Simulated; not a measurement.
# Cubic perovskite-type KMgH3, displaced supercell (135 atoms): support functions against a reference

Aim: test how closely localised support functions follow the reference on cubic perovskite-type KMgH3, displaced supercell (135 atoms), and at what cost. A setting counts as converged where the r.m.s. difference of forces stays under 1 % of the r.m.s. force.

Method: Kohn-Sham DFT, PBE, PAW (set soft_2), plane waves.

Most raw output is cut from this account.

**1. The structure**

The cell holds 135 atoms: 27 K, 27 Mg and 81 H. Cell: a = 12.075 Å, b = 12.075 Å, c = 12.437 Å, α = 90.0°, β = 90.0°, γ = 90.0°. It derives from KMgH3 (cubic perovskite-type), repeated 3×3×3. Cubic perovskite-type KMgH3 (cell 4.025, 4.025, 4.025, 90, 90, 90), 3 x 3 x 3 conventional cells, uniaxial (z) strain +3 %; every coordinate displaced by a Gaussian of 0.02 Å.

Before any run, some limits are plain. Sampling is at Γ alone, for a cell whose shortest periodic width is 12 Å.

**2. Plane-wave single point**

This run is the reference for what follows, at a cutoff of 420 eV.

input.yaml

```yaml
crystal:
  lattice:
    - [12.075, 0.0, 0.0]
    - [0.0, 12.075, 0.0]
    - [0.0, 0.0, 12.43725]
  atoms:
    - { symbol: K, position: [0.9997, 0.99854, 0.99926] }
    - { symbol: Mg, position: [0.16485, 0.16389, 0.16572] }
    - { symbol: H, position: [0.168, 0.16742, 0.99816] }
    - { symbol: H, position: [0.9988, 0.16692, 0.16387] }
    - { symbol: H, position: [0.16476, 0.99992, 0.16785] }
    - { symbol: K, position: [0.00051, 0.99701, 0.33317] }
    - { symbol: Mg, position: [0.16608, 0.17021, 0.49988] }
    - { symbol: H, position: [0.16747, 0.16863, 0.33573] }
    - { symbol: H, position: [0.99807, 0.16574, 0.49902] }
    - { symbol: H, position: [0.16857, 0.99796, 0.50011] }
    - { symbol: K, position: [0.9979, 0.99926, 0.66561] }
    - { symbol: Mg, position: [0.16627, 0.16736, 0.83535] }
    - { symbol: H, position: [0.16881, 0.16435, 0.66705] }
    - { symbol: H, position: [0.00204, 0.1669, 0.8348] }
    - { symbol: H, position: [0.16457, 0.00109, 0.8313] }
    - { symbol: K, position: [0.00102, 0.33631, 0.00137] }
    - { symbol: Mg, position: [0.16722, 0.50016, 0.16596] }
    - { symbol: H, position: [0.16762, 0.50218, 0.99869] }
    - { symbol: H, position: [0.00335, 0.50043, 0.16536] }
    - { symbol: H, position: [0.16412, 0.33271, 0.16677] }
    - { symbol: K, position: [0.99948, 0.33373, 0.33243] }
    - { symbol: Mg, position: [0.17264, 0.50297, 0.50215] }
    - { symbol: H, position: [0.16896, 0.50052, 0.33446] }
    - { symbol: H, position: [0.99887, 0.49816, 0.49977] }
    - { symbol: H, position: [0.16794, 0.33226, 0.50022] }
    - { symbol: K, position: [0.00205, 0.33534, 0.66582] }
    - { symbol: Mg, position: [0.16596, 0.50147, 0.83396] }
    - { symbol: H, position: [0.16506, 0.50005, 0.66908] }
    - { symbol: H, position: [3.0e-05, 0.49996, 0.83257] }
    - { symbol: H, position: [0.16484, 0.33061, 0.83314] }
    - { symbol: K, position: [0.99695, 0.66696, 0.99927] }
    - { symbol: Mg, position: [0.16753, 0.83395, 0.16516] }
    [... 97 atom lines left out ...]
    - { symbol: H, position: [0.83358, 0.6646, 0.50103] }
    - { symbol: K, position: [0.66666, 0.66596, 0.66637] }
    - { symbol: Mg, position: [0.83223, 0.83226, 0.83395] }
    - { symbol: H, position: [0.83142, 0.83244, 0.66597] }
    - { symbol: H, position: [0.66849, 0.83298, 0.83011] }
    - { symbol: H, position: [0.83815, 0.66738, 0.83319] }
kpoints:
  mp_grid: { grid: [1, 1, 1] }
hamiltonian:
  xc: pbe
scf:
  occupations: { method: fixed }
output:
  forces: true
  stress: true
  populations: intrinsic
  dos:
    method: { smearing: { sigma: 0.1 } }
    de: 0.1
    projected: { site_lists: { H: [H], K: [K], Mg: [Mg] } }
  eigenvalues: true
  write_density: true
  write_potential: true
  volumetric_format: npy
  elf: true
```

Command:

```bash
$ dft run input.yaml --threads 4 --pin off --max-ram 8192MiB --backend cpu --events-out ev --progress --plain --runs-dir out
```

Wall time 13 s (4 threads of Intel Xeon 6975P-C (Granite Rapids), shared host); peak memory 2.4 GiB.

The run gave:

* free energy: -94783.1135 eV
* free energy per atom: -702.0971 eV/atom
* SCF cycles: 6
* pressure: -0.9431 GPa
* r.m.s. force component: 0.07824 eV/Å
* longest force: 0.4704 eV/Å
* Fermi energy: 2.754 eV
* gap (highest filled to lowest empty level): 3.527 eV

The r.m.s. force component of 0.078 eV/Å sets the scale for the differences below.

**3. Support functions low**

The cell is solved in localised support functions.

This step: Kohn-Sham DFT, PBE, PAW (set soft_2), localised support functions (low).

input.yaml, the sections that differ from step 2:

```yaml
scf:
  occupations: { method: fixed }
  eigensolver: { kind: { support_functions: { accuracy: low } } }
  max_iter: 150
output:
  forces: true
  eigenvalues: true
# crystal, kpoints, hamiltonian: as in step 2
```

Wall time 43 s (4 threads); peak memory 2.9 GiB.

The program notes that the band table was not solved further than the SCF left it and it switched symmetry off.

Keys that differ from the reference: support_functions.accuracy = "low" and scf.max_iter = 150.

Forces differ from the reference by 0.26 meV/Å r.m.s., 0.33 % of their size, within a tolerance of 1 %; the energy by -1.3 meV/atom. It took 43 s and 10 cycles; the reference's time can't be set against it, since the two runs asked for unlike analyses.

**4. Support functions medium**

This step: Kohn-Sham DFT, PBE, PAW (set soft_2), localised support functions (medium).

input.yaml, the sections that differ from step 3:

```yaml
scf:
  occupations: { method: fixed }
  eigensolver: { kind: { support_functions: { accuracy: medium } } }
  max_iter: 150
# crystal, kpoints, hamiltonian, output: as in step 3
```

Wall time 43 s (4 threads); peak memory 2.9 GiB; 2.8 min of CPU time.

Keys that differ from the reference: support_functions.accuracy = "medium" and scf.max_iter = 150.

Forces differ from the reference by 0.26 meV/Å r.m.s., 0.33 % of their size, within a tolerance of 1 %; the energy by -1.3 meV/atom. It took 43 s and 10 cycles; the reference's time can't be set against it, since the two runs asked for unlike analyses.

**5. Support functions medium, spacing 0.427 Å**

The grid spacing sets how fine a wave the support functions can hold.

input.yaml, the sections that differ from step 4:

```yaml
scf:
  occupations: { method: fixed }
  eigensolver: { kind: { support_functions: { accuracy: medium, spacing: 0.427 } } }
  max_iter: 150
# crystal, kpoints, hamiltonian, output: as in step 4
```

The job ended after 31 s (4 threads; peak memory 2 GiB).

The program notes that the forces don't sum to zero within tolerance and the grid leaves an egg-box force.

Forces differ from the reference by 292 meV/Å r.m.s., 374 % of their size, far over a tolerance of 1 %; the energy by +253 meV/atom and the gap by -0.040 eV. It took 31 s and 14 cycles; the reference's time can't be set against it, since the two runs asked for unlike analyses. The setting is coarser than the default on purpose.

**6. Support functions medium, spacing 0.356 Å**

input.yaml, the sections that differ from step 5:

```yaml
scf:
  occupations: { method: fixed }
  eigensolver: { kind: { support_functions: { accuracy: medium, spacing: 0.356 } } }
  max_iter: 150
# crystal, kpoints, hamiltonian, output: as in step 5
```

Run time: 46 s. Hardware: 4 threads; peak memory 2.4 GiB; 3 min of CPU time.

Forces differ from the reference by 11 meV/Å r.m.s., 14 % of their size, far over a tolerance of 1 %; the energy by +17 meV/atom and the gap by -0.015 eV. It took 46 s and 15 cycles; the reference's time can't be set against it, since the two runs asked for unlike analyses. The setting is coarser than the default on purpose.

**7. A run with a doubtful setting**

A doubtful change is made on purpose, to see how the program answers.

This step: Kohn-Sham DFT, PBE, PAW (set soft_2), plane waves.

input.yaml, the sections that differ from step 6:

```yaml
scf:
  occupations: { method: fixed }
  NELM: 400
  max_iter: 50
output:
  forces: true
# crystal, kpoints, hamiltonian: as in step 6
```

The job ended after 0.02 s (4 threads; peak memory 0.028 GiB).

The input was rejected at the start.

The program's message: “Error: YAML parse error: error: line 148 column 3: unknown field `NELM`, expected one of max_iter, algorithm, n_extra_bands, self_checks, convergence, lower_state_search, omitted_lower_state_checks, l …”

The fault in the input: a keyword of another program (scf.NELM = 400). The fix is to take the foreign keyword out.

**8. What each setting buys**

Each row is set against the plane-wave reference (Kohn-Sham DFT, PBE, PAW (set soft_2), plane waves; r.m.s. force component 0.0782 eV/Å). Energies are set beside the reference only for runs with its functional, potentials and electron count. Times are for 4 threads of Intel Xeon 6975P-C (Granite Rapids), shared host. The reference's time includes the DOS, ELF, the stress and grids, which some other runs skip.

```
                                      run  Δ force, r.m.s. (meV/Å)  share of r.m.s. force (%)  Δ energy (meV/atom)  Δ gap (eV)  cycles  time  host memory (GiB)
                                reference                        -                          -                    -           -       6  13 s                2.4
                    support functions low                    0.261                      0.334                -1.30     -3.0e-4      10  43 s                2.9
                 support functions medium                    0.261                      0.334                -1.30     -3.0e-4      10  43 s                2.9
support functions medium, spacing 0.427 Å                      292                        374                  253     -0.0404      14  31 s                2.0
support functions medium, spacing 0.356 Å                     11.2                       14.3                 17.4     -0.0155      15  46 s                2.4
```

**9. The reference in detail**

With the settings judged, the reference run is read for its physics.

Length of the force by element:

```
element  coordination  atoms  mean length of the force (eV/Å)  spread   least   most
      H           all     81                            0.101   0.051  0.0122  0.248
      K           all     27                           0.0858  0.0325  0.0212  0.149
     Mg           all     27                            0.187   0.100  0.0506  0.470
```

Intrinsic-atomic-orbital charges by element:

```
element  coordination  atoms  mean charge (e)  spread   least    most
      H           all     81           -0.693  0.0014  -0.696  -0.690
      K           all     27            0.672  0.0014   0.667   0.674
     Mg           all     27             1.41   0.002    1.40    1.41
```

Density of states as counts of states in windows of 1 eV (from the Fermi level), total and the larger projections:

```
from (eV)  to (eV)  total   H s  Mg s   K s    K p
      -18      -13    0.0   0.0   0.0   0.0    0.0
      -13      -12  162.0   1.1   0.5   0.3  160.0
      -12       -6    0.0   0.0   0.0   0.0    0.0
       -6       -5    2.0   0.8   0.5   0.7    0.0
       -5       -4   12.0   6.1   3.2   2.3    0.4
       -4       -3   32.1  20.0   8.2   2.9    0.8
       -3       -2    8.0   5.7   1.6   0.5    0.1
       -2       -1   91.8  83.9   1.8   2.6    0.5
       -1        0   13.3  12.9   0.0   0.0    0.0
        0        1    2.8   2.7   0.0   0.0    0.0
        1        3    0.0   0.0   0.0   0.0    0.0
        3        4   16.0   1.3   9.8   3.4    0.0
        4        5   24.0   1.7   2.3  10.4    0.0
```

With fixed occupations the program's Fermi level is the highest filled level; weight inside the gap is the broadening of levels at its edges.

The stored curve holds about 324 of the 594 electrons; the rest, give or take the few that broadening carries across the Fermi level, lie in deeper levels below its range.

The levels nearest the highest filled one (over half full), pooled over k-points and spins:

```
level less the highest filled one (eV)  occupation
                               -0.0667           2
                               -0.0584           2
                               -0.0346           2
                               -0.0337           2
                               -0.0197           2
                                     0           2
                                  3.53           0
                                  3.56           0
                                  3.57           0
                                  3.57           0
                                  3.57           0
                                  3.59           0
```

Electrostatic potential energy in the ac plane at fractional y = 0.164, with atoms of Mg and H within 0.2 Å of it. With pseudopotentials it is smooth inside the atoms' cores, unlike the true potential.

Ten even steps from '0' (-61 eV) to '9' (7 eV), each cell a mean:
```
9999977999999999879999999999689999
9999999999999999999999999999999999
9998755799999998667899999987678999
4898300489846985002798559972016896
7998512589967986213899779973026898
9999888899999998878999999998788999
9999999999999999999999999999899999
9999955999999999648999999998369999
9999977999999999869999999999789999
9999999999999999999999999999999999
9999766799999998657899999987568999
4898300489846985002798559971006896
6998511589978986213899779973127897
9999888899999998888999999998789999
9999999999999999999999999999999999
9999945999999999548999999998479999
9999977999999999879999999998689999
9999999999999999999999999999999999
9998766899999998657899999987568999
4898300489747985002799559961016896
6998411589878986214899779973127997
9999878899999998888999999998789999
9999999999999999999999999999999999
9999955999999999648999999998469999
```
Columns run along a (12.1 Å; values clipped at the 3rd and 97th percentile), rows up along c (12.4 Å). Atoms in or near the plane, at fractional coordinates: Mg at (0.16, 0.17), H at (0.17, 0.00), H at (0.00, 0.16), Mg at (0.17, 0.50), H at (0.17, 0.34), H at (0.00, 0.50), Mg at (0.17, 0.84), H at (0.17, 0.67), H at (0.00, 0.83), Mg at (0.50, 0.17), H at (0.50, 0.00), H at (0.33, 0.17), Mg at (0.50, 0.50), H at (0.50, 0.34) and more.

(Continued in part 2 of 2.)

[Logs are printed without paths, hosts, clocks, repeated set-up lines and the standing remarks that a program may print on its own settings, such as how far it seeks lower states.]

[Hosts, paths, dates, database ids (printed as entryN), source tags and the programs' standing remarks are cut or masked in the printed files.]
